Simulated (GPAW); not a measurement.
Two runs on ZnGeP2 (I-42d).

The database entry behind the starting cell differs from later determinations by our own check (c about 0.5 % long), so it need not match the best structure at ambient conditions.

```cif
data_structure
_symmetry_space_group_name_H-M 'P 1'
_symmetry_Int_Tables_number 1
_cell_length_a 6.6219
_cell_length_b 6.6219
_cell_length_c 6.6219
_cell_angle_alpha 131.306
_cell_angle_beta 131.306
_cell_angle_gamma 71.328
_cell_volume 160.39
loop_
_atom_site_label
_atom_site_type_symbol
_atom_site_fract_x
_atom_site_fract_y
_atom_site_fract_z
_atom_site_occupancy
Zn1 Zn 0.00000 0.00000 0.00000 1
Zn2 Zn 0.75000 0.25000 0.50000 1
Ge3 Ge 0.50000 0.50000 0.00000 1
Ge4 Ge 0.25000 0.75000 0.50000 1
P5 P 0.37500 0.38900 0.51400 1
P6 P 0.61100 0.12500 0.98600 1
P7 P 0.87500 0.86100 0.48600 1
P8 P 0.13900 0.62500 0.01400 1
```

The cell and positions come from the Crystallography Open Database and are kept as given unless a step says otherwise.

The first (GPAW, G0W0 on PBE, PAW, 4×4×4 mesh, 128 bands, screening to 50 eV, Godby-Needs plasmon pole) moved the gap on the mesh from 1.40 eV to 1.83 eV.

Question: What gap does the second give (GPAW, G0W0 with rALDA vertex on PBE, PAW, 4×4×4 mesh, 59 bands, screening to 30 eV, Godby-Needs plasmon pole)?

1.92 eV, that is +0.09 eV from the first. 

These stock PAW sets were not made for GW; the filled d or f shell of Ge lies in the frozen core, which bears on start and correction.

In the G0W0 with rALDA vertex run levels were corrected at 2 k points alone, so a gap called «on the mesh» is the least over those, and an edge elsewhere would be missed.

Wall times in the study that this comes from, which may hold more runs than are used here (GPAW, PBE, ZnGeP2, 8 atoms, k-mesh 4×4×4, cutoff 600 eV), all on 4 MPI ranks of Arm Neoverse V1, shared host:

| run | bands | screening cutoff | frequencies | wall time |
| --- | --- | --- | --- | --- |
| states at fixed density | 138 | – | – | 3.2 min |
| GW | 128 | 50 eV | plasmon pole | 33 min |
| GW | 59 | 30 eV | plasmon pole | 5.3 min |

Each time is that of one step. Some steps read the files of earlier runs, which need not all be listed here.

[Paths, hosts, dates, memory and timing lines, banners, echoed tables and standing remarks are left out of the program output.]

[Logs are printed without paths, hosts, clocks, repeated set-up lines and the standing remarks that a program may print on its own settings, such as how far it seeks lower states.]

[Runs of the session that timed out or met a known fault of the program may be left out.]

[Hosts, paths, dates, database ids (printed as entryN), source tags and the programs' standing remarks are cut or masked in the printed files.]
